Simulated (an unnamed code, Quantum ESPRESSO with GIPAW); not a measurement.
# From a field gradient to a quadrupolar line: 17O in Li3PO4 (Lithiophosphate)

A plane-wave PAW calculation (PBEsol, the unnamed code) gives this electric field gradient, in 10²¹ V/m² and Cartesian axes, at one O site of Li3PO4 (Lithiophosphate) (atom 3; non-bridging on P; 4 neighbours; site symmetry m):

```
     -4.8053        0.0000        0.0000
      0.0000       -4.0447       -0.3010
      0.0000       -0.3010        8.8500
```

17O has spin 5/2, Q = -0.02558 barn and |γ|/2π = 5.7742 MHz/T. The cell is the Pmn2_1 form of a database entry, atoms relaxed, static and at 0 K. The PAW files were made for PBE.

**Task.** Find C_Q, η_Q and ν_Q, and the shift and width of the central transition under fast MAS at 9.4 T and 16.4 T.

1. The tensor is symmetric and traceless. Its eigenvalues, ordered by size, are V_xx = -4.0517, V_yy = -4.8053 and V_zz = 8.8570.

2. η_Q = (V_xx − V_yy)/V_zz = 0.085.

3. C_Q = eQV_zz/h. One unit of 10²¹ V/m² with one barn gives 24.18 MHz, so C_Q = 24.18 × −0.02558 × 8.8570 = -5.478 MHz. A spectrum shows its size, not its sign.

4. ν_Q = 3C_Q/[2I(2I−1)] = 0.822 MHz in size, and P_Q = |C_Q|√(1 + η²/3) = 5.485 MHz.

5. The resonances lie at ν0 = 54.28 and 94.70 MHz, so ν_Q/ν0 is 0.015 at most and second order holds. The centre of gravity moves by δ_Q = −(3/40)(P_Q/ν0)² F × 10⁶ ppm, with F = [I(I+1) − 3/4]/[I²(2I−1)²] = 0.08: -61.3 ppm at 9.4 T and -20.1 ppm at 16.4 T.

6. Summing the second-order term over orientations gives a full width of 135 ppm (7.3 kHz) and 44.2 ppm (4.2 kHz). In ppm both fall as 1/B²: (9.4/16.4)² = 0.329. The spinning rate must pass the static width for this shape to show cleanly.

The run (unnamed code, SCF and fields at the nuclei, PBEsol, Li3PO4, 16 atoms, k-mesh 3×3×4, cutoff 420 eV) took 4 s on 4 threads of Arm Neoverse N1, shared host.

[Banner, clock, file and message-heading lines were taken out of the pw.x and gipaw.x logs.]

[Logs are printed without paths, hosts, clocks, repeated set-up lines and the standing remarks that a program may print on its own settings, such as how far it seeks lower states.]

[Hosts, paths, dates, database ids (printed as entryN), source tags and the programs' standing remarks are cut or masked in the printed files.]

[This study's Quantum ESPRESSO runs used a patched development version (8.0dev).]
